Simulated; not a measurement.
# LiLaO2 (P2_1/c): H_i (bond centre, by O), q = −1, part 2 of 2

How does the lattice of LiLaO2 (P2_1/c) respond to H_i (bond centre, by O) at charge −1, and which states lie at the filling edge? The model is a cell of 64 host atoms with 1 H put in.

Plane-wave PAW DFT, PBEsol; relaxation and single points of a defect supercell at fixed charge in a uniform background.

So far: Set-up; Geometry, PBEsol.

### Step 2. Geometry, PBEsol (continued)

Level of this step: plane-wave PAW DFT, PBEsol; relaxation of all atoms of a defect supercell at fixed charge in a uniform background.

Step by step:

```csv
step,energy less that of the first step (eV),largest force component (eV/Å)
1,0.0000,10.9243
2,-2.1681,6.6335
3,-3.1832,4.4647
4,-4.2175,2.0921
5,-4.6856,0.6702
6,-4.8194,0.3326
7,-4.8240,0.7001
8,-4.8708,0.2391
9,-4.8776,0.0429
10,-4.8841,0.0936
11,-4.8948,0.1437
12,-4.9346,0.1950
13,-4.9584,0.2548
14,-5.0059,0.1667
15,-5.0210,0.3330
16,-5.0291,0.2251
17,-5.0358,0.0601
18,-5.0391,0.0408
19,-5.0400,0.0291
20,-5.0404,0.0239
21,-5.0407,0.0180
```

The atoms that moved most (Å, from the sites as typed, ahead of the random displacement, the mean shift of all atoms taken out):

```csv
atom,dx,dy,dz,length
Li1,0.119,-0.242,0.885,0.925
H65,-0.138,0.557,0.058,0.576
O57,0.179,0.183,-0.253,0.360
O60,0.125,0.015,-0.151,0.197
Li14,-0.004,-0.047,0.146,0.153
O38,-0.150,0.016,0.025,0.153
La25,-0.041,-0.060,-0.131,0.149
O45,-0.015,-0.130,0.037,0.136
```

The largest force component ends at 0.0180 eV/Å, within the tolerance of 0.02 eV/Å. The energy fell by 5.04 eV, counted from the randomly displaced start.

Neighbours of H65 at the end:

```csv
atom,distance (Å)
O57,1.032
Li1,1.971
La23,2.411
Li7,2.671
Li12,2.737
La25,2.874
La17,2.897
O42,2.997
O56,3.019
O33,3.021
O61,3.025
```

### Step 3. Levels and charges at this geometry

The relaxed structure is kept and the sampling changed to a 2×2×2 shifted mesh. This run also reports how far each state near the gap is spread, and the spin density at the nuclei.

The sampling is now a 2×2×2 shifted mesh.

qm1_M2.point/input.yaml

```yaml
crystal:
  checkpoint: "../qm1_M2.relax.run"
  host: checkpoint
total_charge: -1
basis:
  ecutwfc: 420
  xc_grid: 2
hamiltonian:
  xc: pbesol
kpoints:
  mp_grid: { grid: [2, 2, 2], shift: [0.5, 0.5, 0.5] }
magnetization:
  spin_polarized: true
  initial_magnetization: 2
  spin_locking: { lock_magnetization: hard }
scf:
  occupations: { method: fermi_dirac, width: 0.01 }
  max_iter: 60
output:
  forces: true
  eigenvalues: true
  charged_corrections:
    epsilon: [4.5, 4.58, 4.51]
    static_epsilon: [[20.94, 0.0, 1.74], [0.0, 19.87, 0.0], [1.74, 0.0, 23.55]]
    defect_position: [0.382164, 0.327148, 0.441644]
  eigenstates: { localisation: true }
  populations: true
  efg: {}
  band_densities: [{ bands: [v1, v1] }, { bands: [c1, c1] }]
  write_density: true
  write_potential: true
  volumetric_format: npy
  elf: true
checkpoint:
  read: "../qm1_M2.relax.run"
  write: "../qm1_M2.point.run"
  compress: false
  write_wavefunctions: false
  write_every: 100000
```

The run is started by

```console
$ dft run input.yaml --threads 4 --pin off --max-ram 7536MiB --backend cpu --events-out ev --progress --plain --runs-dir out
```

Numbers of over 12 decimals in the logs are rounded to 6 here.

Log:

```text
[...]
crystal.checkpoint: the structure is that of <dir>, a `relax` run, at its step 21: its result, under pbesol at a charge of -1 e; 65 atoms read, 0 with a starting moment; crystal.structure_sha256 for this input is
La: projections on atomic orbitals take those of the free atom [Kr 4d10] 4f0 5s2 5p6 5d1 6s2, of charge +0.00 (hamiltonian.pseudopotentials.projection_atoms); the dataset's partial waves leave at most 1.9e-5 of an orbital's norm unspanned inside its sphere
La: output.efg is read without spin–orbit coupling, which moves field gradients at and beside such atoms by some per cent and up to a factor of two; PAW files take it under magnetization.noncollinear and magnetization.spin_orbit
[...]
Crystal: 65 atoms, lattice volume = 819.245 Å³
Basis set: ecut = 420 eV, 16015 PW (Γ), exchange–correlation on 150×128×150 points (8 copies of the dense FFT grid, shifted against one another)
Bands: 275, of which v1, the nominal top of the filled ones, is band 209 counted from 1 (208 counted from 0)
Symmetry: 1 space group operations
[...]
k-points: 4 of 8 (time reversal used)
[...]
Stability of the state it starts from, as read at its close in the collinear treatment: not read negative (Ritz values of 1 − χ₀K, real part plus size of imaginary part, from 1.0 to 1.2, by its mixing steps under no symmetry); [...]
Starting moments: Σ|m| = 2 μB on 65 of 65 sites; this step starts from the density that it was given
[...]
iter 1 solved again at ethr=1.01e-6 eV; its pass at ethr=3.10e-3 eV (dr2=4.24e-3 eV) is discarded
[...]
SCF iter   8: F=-119877.882361 eV  HF=-119877.882361 eV  |F-HF|=5.68e-10  |Δ(HF+E_count)|=   2.55e-9  Δρ=4.24e-7 (↑4.24e-7 ↓4.13e-7)  dr2=6.59e-9  dr2_m=3.01e-10  M=2.000 μB ∫|m|=2.065 μB  ethr=1.63e-11  ⟨swp⟩=8.4  Hψ=12136  notcnv=0
SCF 1 converged in 8 iterations: F = -119877.882361 eV  dr2 = 6.59e-9
[...]
SCF converged after 8 iterations
[...]
Magnetization: 2.0000 μB (210.0000 up, 208.0000 down)
Absolute magnetization: 2.0715 μB (∫|ρ↑−ρ↓|, with the PAW one-centre terms)
[...]
Per-site moments (μB) at R_I (Å): [(0.022699, 0.788807), (0.000797762, 0.786460), (0.000313539, 0.779287), [... 62 left out ...]
Free energy (F): -119877.882361 eV
[...]
Internal energy: -119877.882361 eV  (E = F + TS)
E sigma→0 (E₀):  -119877.882361 eV
Fermi energy:    12.315498 (↑ 12.398806, ↓ 10.543835) eV
[...]
--- Forces (eV/Å), atoms counted from 1 ---
  atom   1  Li     0.00535811     0.00318056    -0.00094799
  atom   2  Li    -0.00402849     0.00197771     0.00302169
  [... 4 atoms left out ...]
  atom   7  Li    -0.00270040    -0.00478613     0.01192543
  [... 4 atoms left out ...]
  atom  12  Li     0.00750899    -0.00983061    -0.00088998
  [... 4 atoms left out ...]
  atom  17  La    -0.00651974     0.00124258     0.02874563
  [... 7 atoms left out ...]
  atom  25  La    -0.00513664     0.01112635     0.04278130
  [... 7 atoms left out ...]
  atom  33  O      0.01213296     0.00905771    -0.00734046
  [... 11 atoms left out ...]
  atom  45  O     -0.00003541     0.01771616     0.00340352
  [... 11 atoms left out ...]
  atom  57  O      0.00056231     0.00775468    -0.05479660
  [... 3 atoms left out ...]
  atom  61  O     -0.00044425    -0.00580766    -0.00187926
  [... 3 atoms left out ...]
  atom  65  H     -0.00782222    -0.01495604     0.02189244
  max |Σ_I F_I| component: 9.94e-6 eV/Å
--- PAW observables at the nuclei: V_zz in 10²¹ V/m², potentials from the cell's mean, atoms counted from 1 ---
  atom   1  Li V_zz =    +0.241788   η = 0.5502   by run symmetry: allowed
            electrostatic potential = -174.327837 V   contact ρ = 93.230698 e/Å³   contact ρ_s (e/Å³): all electrons +0.148247, valence +0.147273
  [... 10 lines on atoms farther from the defect left out ...]
  atom   7  Li V_zz =    -0.181340   η = 0.2573   by run symmetry: allowed
[...]
atom  12  Li V_zz =    -0.064007   η = 0.7785   by run symmetry: allowed
[...]
atom  17  La V_zz =    -9.509174   η = 0.8130   by run symmetry: allowed
[...]
atom  25  La V_zz =    +8.289842   η = 0.2759   by run symmetry: allowed
[...]
atom  33  O  V_zz =    -1.650084   η = 0.3022   by run symmetry: allowed
[...]
atom  45  O  V_zz =    -1.228006   η = 0.3988   by run symmetry: allowed
[...]
atom  57  O  V_zz =   +10.279102   η = 0.0927   by run symmetry: allowed
[...]
atom  61  O  V_zz =    +2.070456   η = 0.3014   by run symmetry: allowed
[...]
atom  65  H  V_zz =    +2.434219   η = 0.1609   by run symmetry: allowed
[...]
--- Charged-cell corrections in eV (Makov–Payne, q = -1.000 e, ε = [4.500, 4.580, 4.510] of the electrons, [[20.940, 0.000, 1.740], [0.000, 19.870, 0.000], [1.740, 0.000, 23.550]] with the ions) ---
[...]
F Makov-Payne    = n/a  (the rows are of the electrons' constant alone; dft place-levels tells what screens the charge)
[...]
--- Band table (eV; the first three rows and the last of 8) ---
[...]
[... further k-points left out ...]
--- Löwdin populations: 65 sites ---
  site symbol       q [e]    m [muB]
     0     Li      2.2919     0.0574
     1     Li      2.2632     0.0032
  [... 4 atoms left out ...]
     6     Li      2.2650     0.0033
  [... 4 atoms left out ...]
    11     Li      2.2638     0.0104
  [... 4 atoms left out ...]
    16     La     10.2362     0.0249
  [... 7 atoms left out ...]
    24     La     10.3209     0.2354
  [... 7 atoms left out ...]
    32      O      6.6129     0.0036
  [... 11 atoms left out ...]
    44      O      6.6589     0.0109
  [... 11 atoms left out ...]
    56      O      6.6583     0.1237
  [... 3 atoms left out ...]
    60      O      6.7372    -0.0014
  [... 3 atoms left out ...]
    64      H      0.7618     0.1087
  spilling = 0.004709 (of n_electrons = 418.000000)
--- Band densities, each state counted as filled ---
  window                                       electrons  max residual (eV)  cut levels
  bands: [v1, v1]                    1.000000 + 1.000000             2.2e-4           0
  bands: [c1, c1]                    1.000000 + 1.000000             2.9e-4           0
```

Run time: 3.8 min. Hardware: 4 threads of Arm Neoverse V1, shared host; peak memory 4.8 GiB.

In the SCF lines HF is the Harris–Foulkes energy and dr2 the Hartree energy of the density residual, in eV; the loop may stop once dr2 is under the threshold and the program's other checks hold. Hψ counts applications of the Hamiltonian.

Under PBEsol at a 2×2×2 shifted mesh the largest force component on this structure is 0.05 eV/Å.

From eigenstates.tsv, first k-point; energies on the run's zero. The participation number counts the atoms that a state is spread over, of 65; bands count from 0.

```csv
spin,band,energy (eV),occupation,participation,largest share on,share
down,202,8.344,1.00,31.9,O50,0.06
down,203,8.396,1.00,33.0,O46,0.06
down,204,8.420,1.00,28.7,O58,0.07
down,205,8.434,1.00,29.3,O33,0.06
down,206,8.545,1.00,30.5,O33,0.08
down,207,8.571,1.00,32.2,O58,0.06
down,208,12.444,0.00,13.5,H65,0.19
down,209,12.694,0.00,37.2,La22,0.06
down,210,12.721,0.00,37.4,La19,0.07
down,211,12.761,0.00,42.0,La18,0.04
down,212,12.871,0.00,33.3,La27,0.07
up,204,8.412,1.00,29.0,O48,0.07
up,205,8.425,1.00,29.2,O58,0.06
up,206,8.537,1.00,30.4,O33,0.08
up,207,8.563,1.00,32.1,O58,0.06
up,208,11.539,1.00,8.2,H65,0.28
up,209,12.235,1.00,13.6,La22,0.14
up,210,12.674,0.00,38.3,La19,0.07
up,211,12.704,0.00,41.4,La18,0.06
up,212,12.812,0.00,31.3,La27,0.07
up,213,12.833,0.00,36.4,La26,0.07
up,214,12.919,0.00,33.8,La27,0.07
```

Under PBEsol at the first k-point of a 2×2×2 shifted mesh, the highest filled state is spin up, spread over 14 of 65 atoms, and the lowest empty one, 0.21 eV above it, is spin down, spread over 14 of 65 atoms.

Löwdin populations of the atoms near the centre, and their excess over far atoms of the same element, which can also hold differences between inequivalent host sites (the log counts sites from 0):

```csv
atom,distance from the centre (Å),electrons,excess
H65,0.58,0.762,-
O57,1.28,6.658,-0.040
Li1,1.59,2.292,0.031
O61,2.46,6.737,0.039
La17,2.60,10.236,-0.059
O33,2.68,6.613,-0.085
Li12,2.86,2.264,0.003
La25,2.86,10.321,0.025
```

The largest moments in the atoms' spheres: La22 0.06, La25 0.06, O57 0.05, La28 0.05, La19 0.04, La23 0.04 μB.

Contact couplings A = (2/3) μ0 ge μB gN μN ρs / (2S h), for each element's most abundant magnetic isotope:

```csv
atom,isotope,distance from the centre (Å),contact spin density (e/Å³),A (MHz)
O57,17O,1.28,1.02,-46.0
La23,139La,2.98,0.766,36.1
La28,139La,3.54,0.691,32.6
La25,139La,2.86,0.406,19.1
Li1,7Li,1.59,0.148,19.1
H65,1H,0.58,0.0401,13.3
La22,139La,5.93,0.264,12.5
La18,139La,3.29,0.238,11.2
Li4,7Li,5.64,0.0582,7.5
O60,17O,5.32,0.104,-4.7
```

Spin density in the bc plane at fractional x = 0.382, through the centre, with atoms of Li and La and O and H within 0.45 Å of it.

Values in units of 1e-2 e/Å³, 13 rows by 16 columns, each cell a mean:
```
 0.0  0.0  0.1  0.3  0.4  0.1  0.0  0.0  0.0  0.0  0.0  0.0  0.1  0.0  0.0  0.0
 0.0  0.0  0.1  0.2  0.1  0.0  0.0  0.0  0.0  0.0  0.0  0.0  0.0  0.0  0.0  0.0
 0.0  0.1  0.1  0.0  0.0  0.0  0.0  0.1  0.0  0.0  0.0  0.0  0.0  0.0  0.0  0.0
 0.0  0.1  0.1  0.0  0.1  0.2  0.1  0.1  0.0  0.1  0.1  0.1  0.1 -0.2  0.0  0.0
 0.0  0.0  0.0  0.3  1.1  1.1  0.2  0.1  0.1  0.1  0.0  0.0 -0.1 -0.1  0.0  0.1
 0.2  0.1  0.1  0.8  6.2  2.7  0.0  0.0  0.2  0.3  0.2  0.1  0.0  0.1  0.4  0.3
 0.2  0.0  0.0  0.3  8.0  3.1  0.4  0.4  0.3  0.1  0.1  0.3  0.4  0.4  0.5  0.3
 0.0  0.1  0.7  1.5  3.0  3.3  1.7  0.3  0.1  0.1  0.3  0.6  0.7  0.1  0.0  0.0
 0.0  0.7  2.7  4.6  4.8  2.8  0.8  1.0  0.2  0.2  0.5  0.4  0.1  0.2  0.3  0.0
 0.1  1.2  3.2  2.5  1.2  0.3  0.2  0.2  0.1  0.0  0.0  0.0  0.0  0.0  0.0  0.1
 0.7  0.4  0.4  0.1  0.7  1.6  0.1  0.0  0.0  0.0  0.0  0.0  0.0  0.0  0.1  0.3
 0.2  0.4  0.2  0.0  0.8  1.0  0.2  0.1  0.0  0.0  0.0  0.0  0.0  0.0  0.0  0.1
 0.1  0.1  0.1  0.0  0.2  0.2  0.1  0.1  0.1  0.1  0.0  0.0  0.0  0.1  0.0  0.1
```
Columns run along b (9.6 Å), rows up along c (11.0 Å). Atoms in or near the plane, at fractional coordinates: Li at (0.43, 0.35), Li at (0.82, 0.85), La at (0.24, 0.93), La at (0.75, 0.43), O at (0.45, 0.83), O at (0.95, 0.34), O at (0.30, 0.16), O at (0.80, 0.67), O at (0.30, 0.55), O at (0.82, 0.03), H at (0.32, 0.48).

Valence density in the bc plane at fractional x = 0.382, through the centre, with atoms of Li and La and O and H within 0.45 Å of it. It is the smooth field of the valence electrons, not physical close to the nuclei.

Ten steps, logarithmic in the rise over the least value, from '_' (0.0 e/Å³) to '@' (6.7 e/Å³), each cell a mean:
```
____..::==******##**==..............--++##%%##==::____
__....--**********++----======::....::--====----::____
____::==**********====**%%%%**--........::::==**==____
____..--++++++++----**%%@@@@**--..________..--==::____
____..::----::::..--**%%%%##==::..________........____
__..::------......::==++++==------::....::--====--..__
..::--====--..____..::::::==++++++==----++##%%##==::..
..--====--::..____....::--++******++--++%%@@@@##==::..
..::::::::....::----::--==********==--++%%@@%%++--..__
____....__..--++##**==--==++**++==::::==++++==--..____
________..==##@@@@##==----------......::--====--..____
________::++##@@%%**--..............--++******++::..__
........::==++**++--..____........--++******##++--....
==--::....::--==--::............::==**********++----==
##++::..__....::....==####--....::==********++==++##%%
%%++::..____....__::##@@%%--....::--++++++==--==##@@@@
**--::......____..::**##==____....::----::..::==##%%%%
----====--....::--==--::..____..------::......--==++==
++****++==::--++####**--......--==++==::..____..::::--
********==--++%%@@@@**--....::--====--::________..--++
**##**++--==**@@@@%%++::....::::--::..____......::==++
++++++--::--++****==::..______......__..::--====----++
----::....::--====--::______________..--++####**==----
....__..::==++****++--..__________..::++%%@@%%**--....
```
Columns run along b (9.6 Å), rows up along c (11.0 Å). Atoms in or near the plane, at fractional coordinates: Li at (0.43, 0.35), Li at (0.82, 0.85), La at (0.24, 0.93), La at (0.75, 0.43), O at (0.45, 0.83), O at (0.95, 0.34), O at (0.30, 0.16), O at (0.80, 0.67), O at (0.30, 0.55), O at (0.82, 0.03), H at (0.32, 0.48).

ELF in the bc plane at fractional x = 0.382, through the centre, with atoms of Li and La and O and H within 0.45 Å of it. It is the smooth field of the valence electrons, not physical close to the nuclei.

Ten even steps from '0' (0.02) to '9' (0.97), each cell a mean:
```
010168537851122000378886200
000485016723676300367631000
000587567337788510133115300
000367762277468510000023000
000112101587775200000011100
002443101477632343103676520
015776300122136887227878730
026774100000478887257558720
035531024421688884268677410
022101478852588851256642100
000015876851245310012332100
000027877730000000267787300
210025677510001102774488302
752002466310001015830286246
874101354115500016865762577
873112442069700003777525754
731111221023100001121027877
235641135532000245431026775
678851378886201477751002212
877852674685101577631000027
888724776873002565310121148
887314676520001321013665226
431001233210000000147887412
000015778740000000268678510
```
Columns run along b (9.6 Å), rows up along c (11.0 Å). Atoms in or near the plane, at fractional coordinates: Li at (0.43, 0.35), Li at (0.82, 0.85), La at (0.24, 0.93), La at (0.75, 0.43), O at (0.45, 0.83), O at (0.95, 0.34), O at (0.30, 0.16), O at (0.80, 0.67), O at (0.30, 0.55), O at (0.82, 0.03), H at (0.32, 0.48).

From the caveats of place-levels on the PBEsol run of this state at a 2×2×2 shifted mesh, each cut to its opening words:

- charge −1 (2 μB): it parts from the run at its places by a charge that spreads by about 1.5 Å along one vector (1.4 Å or more is wide), by its potential at epsilon [4.5, 4.58, [...]
- charge −1 (2 μB): the far atoms show a dipole or second moment of the defect's charge, for which the correction takes or leaves out 0.073 eV: further moments aren't read, and [...]
- charge −1 (2 μB): its displacements don't fall off away from the defect: farther atoms stand 0.074 Å off the host's places

### Step 4. Results

```yaml
charge: −1
total_moment: 2.00 μB, locked in the input
energy_over_the_lowest_state_of_this_charge_uncorrected: 2.70 eV
energy_gained_in_the_first_finished_relaxation_of_this_state_as_set_up: 5.04 eV, from the start as set up
largest_displacement_from_the_places_given_at_the_start: 0.93 Å
neighbours_of_h65: O 1.03, Li 1.97, La 2.41, Li 2.67, Li 2.74, La 2.87, La 2.90 Å
correction_by_place_levels_image_charge_and_alignment_pbesol: 0.02 eV
highest_filled_state_at_the_first_k_point: spin up, spread over 14 of 65 atoms
lowest_empty_state_at_the_first_k_point: 0.21 eV above it, spin down, spread over 14 of 65 atoms
largest_contact_hyperfine_coupling: -46 MHz (17O, O57)
```

At charge −1 the cell relaxes by 5.04 eV from its start (a figure that depends in part on that start) in its first finished relaxation; after the last one (PBEsol) atoms stand up to 0.93 Å from the places given at the start; at the first k-point the highest filled state is spread over 14 of 65 atoms and the lowest empty one lies 0.21 eV above it. place-levels (PBEsol) holds charge −1 at 0 μB (lowest) and 2 μB (2.67 eV over the lowest), and puts (0/−1) at 1.03 eV (no change of the lowest state) above the valence top, with a gap of 3.74 eV. Another run of this charge, with another spin or start, lies 2.70 eV lower under PBEsol at a 2×2×2 shifted mesh, so this is not the ground state. The energy fell by 5.041 eV from the randomly displaced start; against the sites as typed, Li1 ends farthest off, by 0.93 Å, once the mean shift is taken out. Keep in mind: PBEsol makes the gap too small and tends to spread out bound carriers; spin–orbit coupling, which can matter with heavy atoms, is left out.

[Logs are printed without paths, hosts, clocks, repeated set-up lines and the standing remarks that a program may print on its own settings, such as how far it seeks lower states.]

[Hosts, paths, dates, database ids (printed as entryN), source tags and the programs' standing remarks are cut or masked in the printed files.]

[A defect's name tells the site on which it was built; relaxed atoms can leave that site.]

[For some hosts the program warned that the k-mesh of the response run may be too coarse for force constants and the static dielectric constant; such warnings are not shown here.]
